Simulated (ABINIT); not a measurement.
# CdCl2 (P-4m2): a self-consistent loop beyond G0W0, cycle by cycle

Aim: iterate the self-energy on CdCl2 (P-4m2) and follow the gap from cycle to cycle.

Program: ABINIT 10.8.3. Level of theory: LDA and many-body steps on it, plane waves. Results are calculated unless marked as measured.

### 1. The starting structure

The structure is tetragonal, space group P-4m2 (No. 115). Conventional cell: a = 4.077 Å, b = 4.077 Å, c = 5.347 Å, α = 90.00°, β = 90.00°, γ = 90.00°. Nearest to Cd lie 4 Cl at 2.49 Å. Nearest to Cl lie 2 Cd at 2.49 Å. Farther neighbours and most contacts between anions are not listed.

The cell and positions are those that the Materials Project relaxed with its own functionals (PBE, PBE+U or r2SCAN), kept fixed.

### 2. Empty states on the mesh, 2×2×2 mesh, 81 bands

This step: ABINIT 10.8.3; DFT, LDA, plane waves, norm-conserving pseudopotentials.

The sums over transitions need many empty states on a uniform mesh; this step solves for them.

Contents of run.abi:

```
acell 3*1.0 Angstrom
rprim 
  4.077075690000 0.000000000000 0.000000000000
  0.000000000000 4.077075690000 0.000000000000
  0.000000000000 0.000000000000 5.346555530000
ntypat 2
znucl 48 17
natom 3
typat 1 2 2
xred 
  0.500000000000 0.500000000000 0.500000000000
  0.000000000000 0.500000000000 0.231148640000
  0.500000000000 0.000000000000 0.768851360000
pp_dirpath "pseudos"
pseudos "Cd.upf, Cl.upf"
ecut 47
ngkpt 2 2 2
nshiftk 1
shiftk 0 0 0
kptopt 1
chksymbreak 0
iscf -2
irdden 1
istwfk *1
nband 81
nbdbuf 6
tolwfr 1e-09
nstep 60
prtvol 0
indata_prefix "in"
outdata_prefix "out"
tmpdata_prefix "tmp"
```

On the command line:

```sh
$ OMP_NUM_THREADS=1 mpirun -n 4 abinit run.abi > log
```

Numbers of over 12 decimals in the logs are rounded to 6 here.

Log:

```text
.Version 10.8.3 of ABINIT. v10.8.2 released Aug 2026.

 Symmetries : space group P-4 m 2 (#115); Bravais tP (primitive tetrag.)
[... echo of the input left out ...]
== DATASET  1 ==================================================================
-   mpi_nproc: 4, omp_nthreads: 1 (-1 if OMP is not activated)

--- !DatasetInfo
iteration_state: {dtset: 1, }
dimensions: {natom: 3, nkpt: 6, mband: 81, nsppol: 1, nspinor: 1, nspden: 1, mpw: 9248, }
cutoff_energies: {ecut:  47.0, pawecutdg:  -1.0, }
[...]
1.34284    1.41785    1.43209    1.43209    1.43320    1.45858    1.46139    1.47120
   1.56285    1.56285    1.56768    1.57209    1.59056    1.59056    1.60877    1.60984
   1.62285
 prteigrs : prtvol=0 or 1, do not print more k-points.

== END DATASET(S) ==============================================================
================================================================================

 -outvars: echo values of variables after computation  --------
            nband          81
             nkpt           6
          spgroup         115
 [... the other variables as echoed above ...]

 Calculation completed.
```

Run time: 56 s. Hardware: 4 MPI ranks of Arm Neoverse V1, shared host; peak memory 0.37 GiB; 3.7 min of CPU time.

This step gave:

```
gap                                                           : 2.710 eV
k of the valence top                                          : 0, 0, 0
k of the conduction bottom                                    : 0, 0, 0
least direct gap                                              : 2.710 eV
k points computed                                             : 6
lowest point of the top converged band, above the valence top : 39.92 eV
```

On this mesh the gap is 2.710 eV.

The density comes from a self-consistent run that is not shown.

### 3. Screening, 2×2×2 mesh, 75 bands, screening to 106.1 eV

The RPA dielectric matrix is built and inverted for each q.

This step: RPA screening on LDA, plane waves, norm-conserving pseudopotentials.

Changes to run.abi since step 2:

```diff
@@ -21,10 +21,11 @@
 chksymbreak 0
-iscf -2
-irdden 1
 istwfk *1
-nband 81
-nbdbuf 6
-tolwfr 1e-09
-nstep 60
-prtvol 0
+occopt 1
+irdwfk 1
+optdriver 3
+nband 75
+ecuteps 3.9
+inclvkb 2
+awtr 1
+symchi 1
 indata_prefix "in"
```

Log:

```text
.Version 10.8.3 of ABINIT. v10.8.2 released Aug 2026.

 Symmetries : space group P-4 m 2 (#115); Bravais tP (primitive tetrag.)
[... echo of the input left out ...]
== DATASET  1 ==================================================================
-   mpi_nproc: 4, omp_nthreads: 1 (-1 if OMP is not activated)

--- !DatasetInfo
iteration_state: {dtset: 1, }
dimensions: {natom: 3, nkpt: 6, mband: 75, nsppol: 1, nspinor: 1, nspden: 1, mpw: 9248, }
cutoff_energies: {ecut:  47.0, pawecutdg:  -1.0, }
electrons: {nelect:   3.40000000E+01, charge:   0.00000000E+00, occopt:   1.00000000E+00, tsmear:   1.00000000E-02, }

 SCREENING: Calculation of the susceptibility and dielectric matrices

 Based on a program developped by R.W. Godby, V. Olevano, G. Onida, and L. Reining.
 Incorporated in ABINIT by V. Olevano, G.-M. Rignanese, and M. Torrent.
.Using double precision arithmetic ; gwpc =  8

[... cell and pseudopotentials left out ...]
--------------------------------------------------------------------------------

 ==== K-mesh for the wavefunctions ====
 Number of points in the irreducible wedge :     6
[... list of points left out ...]
 Together with  8 symmetry operations and time-reversal symmetry
 yields     8 points in the full Brillouin Zone.

 ==== Q-mesh for the screening function ====
 Number of points in the irreducible wedge :     6
[... list of points left out ...]
 Together with  8 symmetry operations and time-reversal symmetry
 yields     8 points in the full Brillouin Zone.

 setmesh: FFT mesh size selected  =    32x   32x   40
          total number of points  =        40960

 vcoul_init : cutoff-mode = AUXILIARY_FUNCTION
 q-points for optical limit:   1
     1)      0.000010    0.000020    0.000030

- screening: taking advantage of time-reversal symmetry
- Maximum band index for partially occupied states nbvw = 17
- Remaining bands to be divided among processors   nbcw = 58
- Number of bands treated by each node ~14

 Number of electrons calculated from density =   34.0000; Expected =   34.0000
 average of density, n =  0.056691
 r_s =    1.6149
 omega_plasma =   22.9674 [eV]

 calculating chi0 at frequencies [eV] :
  1    0.000000E+00    0.000000E+00
  2    0.000000E+00    2.296735E+01

--------------------------------------------------------------------------------
  q-point number  1        q = ( 0.000000, 0.000000, 0.000000) [r.l.u.]
--------------------------------------------------------------------------------
[... chi0 elements left out ...]
 For q-point:  0.000010 0.000020 0.000030
  dielectric constant =   3.9791
  dielectric constant without local fields =   4.6526

  Average fulfillment of the sum rule on Im[epsilon] for q-point    1 :     43.05  [%]
[... wings left out ...]
  q-point number  2        q = ( 0.500000, 0.000000, 0.000000) [r.l.u.]
--------------------------------------------------------------------------------
[... chi0 elements left out ...]
  Average fulfillment of the sum rule on Im[epsilon] for q-point    2 :     49.28  [%]

 [... 4 further q-points ...]
```

Run time: 17 s. Hardware: 4 MPI ranks; peak memory 0.98 GiB; 66 s of CPU time.

This step gave:

| Quantity | Value |
| --- | --- |
| ε∞ with local fields, on this mesh, along the program's q direction | 3.979 |
| the same without local fields | 4.653 |
| plasma frequency | 22.97 eV |
| plane waves in the screening matrix | 229 |

Local fields lower ε∞ by 14 %. On a Γ-centred mesh this coarse the value itself is usually too large, while a short band sum pulls it down.

### 4. G0W0

The self-energy is evaluated for the states that the input lists, and the levels follow from it, in one-shot runs by the linearised quasiparticle equation.

This step: G0W0 on LDA, plane waves, norm-conserving pseudopotentials.

Changes to run.abi since step 3:

```diff
@@ -24,8 +24,15 @@
 irdwfk 1
-optdriver 3
+optdriver 4
 nband 75
+gwcalctyp 0
+ecutsigx 47
+symsigma 1
+nkptgw 1
+kptgw 
+  0.0000000000 0.0000000000 0.0000000000
+bdgw 
+  16 19
 ecuteps 3.9
-inclvkb 2
-awtr 1
-symchi 1
+irdscr 1
+ppmodel 1
 indata_prefix "in"
```

Log:

```text
.Version 10.8.3 of ABINIT. v10.8.2 released Aug 2026.

 Symmetries : space group P-4 m 2 (#115); Bravais tP (primitive tetrag.)
[... echo of the input left out ...]
== DATASET  1 ==================================================================
-   mpi_nproc: 4, omp_nthreads: 1 (-1 if OMP is not activated)

--- !DatasetInfo
iteration_state: {dtset: 1, }
dimensions: {natom: 3, nkpt: 6, mband: 75, nsppol: 1, nspinor: 1, nspden: 1, mpw: 9248, }
cutoff_energies: {ecut:  47.0, pawecutdg:  -1.0, }
electrons: {nelect:   3.40000000E+01, charge:   0.00000000E+00, occopt:   1.00000000E+00, tsmear:   1.00000000E-02, }

 SIGMA: Calculation of the GW corrections

 Based on a program developped by R.W. Godby, V. Olevano, G. Onida, and L. Reining.
 Incorporated in ABINIT by V. Olevano, G.-M. Rignanese, and M. Torrent.
.Using double precision arithmetic ; gwpc =  8

[... cell and pseudopotentials left out ...]
--------------------------------------------------------------------------------

 ==== K-mesh for the wavefunctions ====
 Number of points in the irreducible wedge :     6
[... list of points left out ...]
 Together with  8 symmetry operations and time-reversal symmetry
 yields     8 points in the full Brillouin Zone.

 ==== Q-mesh for screening function ====
 Number of points in the irreducible wedge :     6
[... list of points left out ...]
 Together with  8 symmetry operations and time-reversal symmetry
 yields     8 points in the full Brillouin Zone.

 vcoul_init : cutoff-mode = AUXILIARY_FUNCTION
 q-points for optical limit:   1
     1)      0.000010    0.000020    0.000030
 setmesh: FFT mesh size selected  =    48x   48x   64
          total number of points  =       147456

 Number of electrons calculated from density =   34.0000; Expected =   34.0000
 average of density, n =  0.056691
 r_s =    1.6149
 omega_plasma =   22.9674 [eV]

 === KS Band Gaps ===
  >>>> For spin  1
   Minimum direct gap =   2.7104 [eV], located at k-point      :   0.0000  0.0000  0.0000
   Fundamental gap    =   2.7104 [eV], Top of valence bands at :   0.0000  0.0000  0.0000
                                       Bottom of conduction at :   0.0000  0.0000  0.0000
 SIGMA fundamental parameters:
 PLASMON POLE MODEL  1
 number of plane-waves for SigmaX                 9227
 number of plane-waves for SigmaC and W            229
 number of plane-waves for wavefunctions          9227
 number of bands                                    75
 number of independent spin polarizations            1
 number of spinorial components                      1
 number of k-points in IBZ                           6
 number of q-points in IBZ                           6
 number of symmetry operations                       8
 number of k-points in BZ                            8
 number of q-points in BZ                            8
 number of frequencies for dSigma/dE                 9
 frequency step for dSigma/dE [eV]                0.25
 number of omega for Sigma on real axis              0
 max omega for Sigma on real axis  [eV]           0.00
 zcut for avoiding poles [eV]                     0.10

 EPSILON^-1 parameters (SCR file):
 dimension of the eps^-1 matrix on file            229
 dimension of the eps^-1 matrix used               229
 number of plane-waves for wavefunctions          9227
 number of bands                                    75
 number of q-points in IBZ                           6
 number of frequencies                               2
 number of real frequencies                          1
 number of imag frequencies                          1

 matrix elements of self-energy operator (all in [eV])

 Perturbative Calculation

--- !SelfEnergy_ee
iteration_state: {dtset: 1, }
kpoint     : [   0.000,    0.000,    0.000, ]
spin       : 1
KS_gap     :    2.710
QP_gap     :    5.162
Delta_QP_KS:    2.452
data: !SigmaeeData |
     Band     E0 <VxcDFT>   SigX SigC(E0)      Z dSigC/dE  Sig(E)    E-E0       E
       16   0.014 -15.402 -19.711   3.060   0.791  -0.264 -16.390  -0.988  -0.974
       17   0.014 -15.402 -19.711   3.060   0.791  -0.264 -16.390  -0.988  -0.974
       18   2.724 -11.106  -6.430  -2.913   0.831  -0.204  -9.642   1.464   4.188
       19   5.755  -9.237  -4.508  -3.153   0.840  -0.191  -7.914   1.323   7.078

== END DATASET(S) ==============================================================
================================================================================

 -outvars: echo values of variables after computation  --------
           etotal      0.0000000000E+00
            nband          75
             nkpt           6
          spgroup         115
 [... the other variables as echoed above ...]

 Calculation completed.
```

Wall time 4.2 s (4 MPI ranks); peak memory 0.68 GiB.

This step gave:

- G0W0 gap on the points computed: 5.162 eV
- starting gap on the mesh: 2.710 eV
- k of the valence top: 0, 0, 0
- k of the conduction bottom: 0, 0, 0
- Z at the valence top: 0.791
- Z at the conduction bottom: 0.831
- least direct G0W0 gap on the computed points: 5.162 eV

The gap on the mesh goes from 2.71 eV to 5.16 eV, a correction of +2.45 eV.

### 5. evGW0, cycle 1

This step: evGW0 on LDA, plane waves, norm-conserving pseudopotentials.

Changes to run.abi since step 4:

```diff
@@ -26,10 +26,20 @@
 nband 75
-gwcalctyp 0
+gwcalctyp 10
 ecutsigx 47
 symsigma 1
-nkptgw 1
+nkptgw 6
 kptgw 
   0.0000000000 0.0000000000 0.0000000000
+  0.5000000000 0.0000000000 0.0000000000
+  0.5000000000 0.5000000000 0.0000000000
+  0.0000000000 0.0000000000 0.5000000000
+  0.5000000000 0.0000000000 0.5000000000
+  0.5000000000 0.5000000000 0.5000000000
 bdgw 
-  16 19
+  7 23
+  7 23
+  7 23
+  7 23
+  7 23
+  7 23
 ecuteps 3.9
```

Log:

```text
.Version 10.8.3 of ABINIT. v10.8.2 released Aug 2026.

 Symmetries : space group P-4 m 2 (#115); Bravais tP (primitive tetrag.)
[... echo of the input left out ...]
== DATASET  1 ==================================================================
-   mpi_nproc: 4, omp_nthreads: 1 (-1 if OMP is not activated)

--- !DatasetInfo
iteration_state: {dtset: 1, }
dimensions: {natom: 3, nkpt: 6, mband: 75, nsppol: 1, nspinor: 1, nspden: 1, mpw: 9248, }
cutoff_energies: {ecut:  47.0, pawecutdg:  -1.0, }
electrons: {nelect:   3.40000000E+01, charge:   0.00000000E+00, occopt:   1.00000000E+00, tsmear:   1.00000000E-02, }

 SIGMA: Calculation of the GW corrections

 Based on a program developped by R.W. Godby, V. Olevano, G. Onida, and L. Reining.
 Incorporated in ABINIT by V. Olevano, G.-M. Rignanese, and M. Torrent.
.Using double precision arithmetic ; gwpc =  8

[... cell and pseudopotentials left out ...]
--------------------------------------------------------------------------------

 ==== K-mesh for the wavefunctions ====
 Number of points in the irreducible wedge :     6
[... list of points left out ...]
 Together with  8 symmetry operations and time-reversal symmetry
 yields     8 points in the full Brillouin Zone.

 ==== Q-mesh for screening function ====
 Number of points in the irreducible wedge :     6
[... list of points left out ...]
 Together with  8 symmetry operations and time-reversal symmetry
 yields     8 points in the full Brillouin Zone.

 vcoul_init : cutoff-mode = AUXILIARY_FUNCTION
 q-points for optical limit:   1
     1)      0.000010    0.000020    0.000030
 setmesh: FFT mesh size selected  =    48x   48x   64
          total number of points  =       147456

 Number of electrons calculated from density =   34.0000; Expected =   34.0000
[...]
KS_gap     :    4.248
QP_gap     :    7.099
Delta_QP_KS:    2.851
data: !SigmaeeData |
     Band     E_DFT   <VxcDFT>   E(N-1)  <Hhartree>   SigX  SigC[E(N-1)]    Z     dSigC/dE  Sig[E(N)]  DeltaE  E(N)_pert E(N)_diago
[...]
--- !SelfEnergy_ee
iteration_state: {dtset: 1, }
kpoint     : [   0.500,    0.500,    0.500, ]
spin       : 1
KS_gap     :    6.623
QP_gap     :    9.725
Delta_QP_KS:    3.103
data: !SigmaeeData |
     Band     E_DFT   <VxcDFT>   E(N-1)  <Hhartree>   SigX  SigC[E(N-1)]    Z     dSigC/dE  Sig[E(N)]  DeltaE  E(N)_pert E(N)_diago
[...]
22    10.170    -9.548    10.170    19.718    -4.512    -3.532     0.825    -0.213    -8.308     1.240    11.410    11.674
       23    11.120    -8.661    11.120    19.781    -3.723    -3.382     0.834    -0.200    -7.364     1.297    12.417    12.676

 New Fermi energy :        6.161520E-02 Ha ,    1.676635E+00 eV

 === QP Band Gaps ===
  >>>> For spin  1
   Minimum direct gap =   5.6199 [eV], located at k-point      :   0.0000  0.0000  0.0000
   Fundamental gap    =   5.6199 [eV], Top of valence bands at :   0.0000  0.0000  0.0000
                                       Bottom of conduction at :   0.0000  0.0000  0.0000

 writing QP data on file : out_QPS

 Convergence of QP corrections
 >>>>> For spin  1 <<<<<
.  kptgw no:  1; Maximum DeltaE = (  -0.834   0.000) for band index: 15
.  kptgw no:  2; Maximum DeltaE = (  -1.357   0.000) for band index: 15
.  kptgw no:  3; Maximum DeltaE = (  -0.839   0.003) for band index: 12
.  kptgw no:  4; Maximum DeltaE = (  -1.049   0.000) for band index: 16
.  kptgw no:  5; Maximum DeltaE = (  -0.878   0.007) for band index: 12
.  kptgw no:  6; Maximum DeltaE = (  -0.741   0.009) for band index: 12

== END DATASET(S) ==============================================================
================================================================================

 -outvars: echo values of variables after computation  --------
           etotal      0.0000000000E+00
            nband          75
             nkpt           6
          spgroup         115
 [... the other variables as echoed above ...]

 Calculation completed.
```

Elapsed: 47 s, on 4 MPI ranks; peak memory 1.6 GiB; 3.2 min of CPU time.

This step gave:

- quasiparticle gap on the mesh: 5.62 eV
- gap of the density functional on the mesh: 2.710 eV
- k of the valence top: 0, 0, 0
- k of the conduction bottom: 0, 0, 0
- Z at the valence top: 0.791
- Z at the conduction bottom: 0.831
- least direct quasiparticle gap on the computed points: 5.62 eV

Against G0W0 in ABINIT (2×2×2 mesh, 75 bands, screening to 106.1 eV, Godby-Needs plasmon pole), the gap moves by +0.458 eV. This first cycle still uses the starting levels; it takes the full correction, at all points of the mesh, and its linearised value is 5.103 eV, which differs from the one-shot value, so the two runs differ in points or set-up as well.

### 6. evGW0, cycle 2

The corrected levels of the last cycle go back in.

Changes to run.abi since step 5:

```diff
@@ -47,2 +47,3 @@
 ppmodel 1
+irdqps 1
 indata_prefix "in"
```

Log:

```text
.Version 10.8.3 of ABINIT. v10.8.2 released Aug 2026.

 Symmetries : space group P-4 m 2 (#115); Bravais tP (primitive tetrag.)
[... echo of the input left out ...]
== DATASET  1 ==================================================================
-   mpi_nproc: 4, omp_nthreads: 1 (-1 if OMP is not activated)

--- !DatasetInfo
iteration_state: {dtset: 1, }
dimensions: {natom: 3, nkpt: 6, mband: 75, nsppol: 1, nspinor: 1, nspden: 1, mpw: 9248, }
cutoff_energies: {ecut:  47.0, pawecutdg:  -1.0, }
[...]
.  kptgw no:  4; Maximum DeltaE = (   0.052  -0.000) for band index: 12
.  kptgw no:  5; Maximum DeltaE = (   0.063  -0.000) for band index: 17
.  kptgw no:  6; Maximum DeltaE = (   0.052   0.001) for band index: 12

== END DATASET(S) ==============================================================
================================================================================

 -outvars: echo values of variables after computation  --------
           etotal      0.0000000000E+00
            nband          75
             nkpt           6
          spgroup         115
 [... the other variables as echoed above ...]

 Calculation completed.
```

Run time: 47 s. Hardware: 4 MPI ranks; peak memory 1.6 GiB.

This step gave:

```
quasiparticle gap on the mesh                         : 5.417 eV
gap of the density functional on the mesh             : 2.710 eV
k of the valence top                                  : 0, 0, 0
k of the conduction bottom                            : 0, 0, 0
least direct quasiparticle gap on the computed points : 5.417 eV
```

Against the cycle before, the gap moves by −0.203 eV.

(Continued in part 2 of 3.)

[Paths, hosts, dates, memory and timing lines, banners, echoed tables and standing remarks are left out of the program output.]

[Logs are printed without paths, hosts, clocks, repeated set-up lines and the standing remarks that a program may print on its own settings, such as how far it seeks lower states.]

[Runs of the session that timed out or met a known fault of the program may be left out.]

[Hosts, paths, dates, database ids (printed as entryN), source tags and the programs' standing remarks are cut or masked in the printed files.]

[G0W0 gaps are taken among the corrected bands and points alone; a level outside them can change the order at an edge.]

[Where the unnamed code stands beside ABINIT at settings called matched, ABINIT's density can come from a denser mesh and the files from another edition; pairs whose starting gaps differed by over 0.03 eV were left out, so agreement reads better than it is.]
